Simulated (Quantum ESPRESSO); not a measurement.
## MgO (Periclase): heat capacity C_V against temperature, fitted and tested on a withheld row

The database entry behind the starting cell differs from later determinations by our own check (about 0.1 % long), so it need not match the best structure at ambient conditions.

System: MgO (Periclase), 1 Mg and 1 O in the cell, space group Fm-3m. Cell as run: a = 2.942, b = 2.942, c = 2.942 Å, angles 60.0, 60.0, 60.0°, 2 atoms. From the study “MgO (Periclase): interpolated phonons against the q mesh”.

Method: DFT LDA, scalar-relativistic, plane waves, PseudoDojo norm-conserving pseudopotentials (Quantum ESPRESSO 7.5). Settings shared by all rows: cutoff 84 Ry, 12×12×12 k-mesh, fixed occupations, 4×4×4 q-mesh, acoustic sum rule “crystal”, DOS mesh 19×19×19. The two densest meshes still part, so the bands between solved points are not converged. Each mesh is exact only on its own points: even meshes hold the zone-boundary points at one half, odd ones interpolate them. These are harmonic frequencies at zero temperature: anharmonic shifts and linewidths and thermal expansion are left out.

Harmonic thermodynamic functions per atom, summed over the density of states scaled to three modes an atom; melting is ignored.

Results; the value marked ? is withheld:

| temperature (K) | heat capacity C_V (J/mol-atom/K) |
| --- | --- |
| 0 | 0.00 |
| 50 | 0.40 |
| 100 | 3.81 |
| 200 | 13.13 |
| 300 | 18.27 |
| 400 | 20.81 |
| 500 | 22.17 |
| 600 | ? |
| 700 | 23.46 |
| 800 | 23.80 |
| 900 | 24.03 |
| 1000 | 24.20 |

Q: Choose a law, fit it, and give the withheld heat capacity C_V (temperature = 600 K).

**Law.** At high temperature the harmonic heat capacity approaches 3R as C_V = 3R (1 − Θ²/20T²), a straight line in 1/T², with Θ the second-moment Debye temperature. Only rows above 0.85 × 3R are used. In symbols, C_V = c0 + c1 (10⁴/T²), with heat capacity C_V in J/mol-atom/K.

**Fit.** Least squares on 5 rows: the means are 0.0196758 for 10⁴/T² and 23.532 for the value; the sums about the means are Sxx = 5.7737e-4 and Sxy = -0.0389336. So c1 = Sxy/Sxx = -67.4332 and c0 = 23.532 − c1 × 0.0196758 = 24.8588.

| temperature (K) | 10⁴/T² | computed | fit | computed − fit |
| --- | --- | --- | --- | --- |
| 500 | 0.04 | 22.17 | 22.161 | 0.009 |
| 700 | 0.020408 | 23.46 | 23.483 | -0.023 |
| 800 | 0.015625 | 23.80 | 23.805 | -0.005 |
| 900 | 0.012346 | 24.03 | 24.026 | 0.004 |
| 1000 | 0.01 | 24.20 | 24.184 | 0.016 |

The intercept, 24.86, stands against 3R = 24.94 J/(mol K). From the slope, Θ = √(−20 × 10⁴ c1 / c0) = 737 K. The 1/T⁴ term that the line leaves out flattens the slope, so this Θ is somewhat low.

**Prediction.** At temperature = 600 K, 10⁴/T² = 0.027778, so the law predicts 22.986 J/mol-atom/K. The computed value is 22.96 J/mol-atom/K, 0.026 below the prediction (0.1 % of it). The row lies between fitted rows, so this is an interpolation. The miss is 1.9 times the rms residual of the fit, 0.013.

Measured cost of this study's runs, whether or not they are used above (LDA, MgO, 2 atoms, k-mesh 12×12×12, cutoff 84 Ry), on shared hosts:

| program | run | q-mesh | hardware | wall time |
| --- | --- | --- | --- | --- |
| Quantum ESPRESSO's pw.x | SCF | – | 4 MPI ranks of Arm Neoverse V1 | 7.3 s |
| Quantum ESPRESSO's ph.x | phonons by linear response | 4×4×4 | 4 MPI ranks of Arm Neoverse V1 | 61 min |
| Quantum ESPRESSO's matdyn.x | phonon density of states | 4×4×4 | 1 thread of Arm Neoverse V1 | 12 s |

Each time is that of one step. Some steps read the files of earlier runs, which need not all be listed here.

[Hosts, paths, dates, database ids (printed as entryN), source tags and the programs' standing remarks are cut or masked in the printed files.]
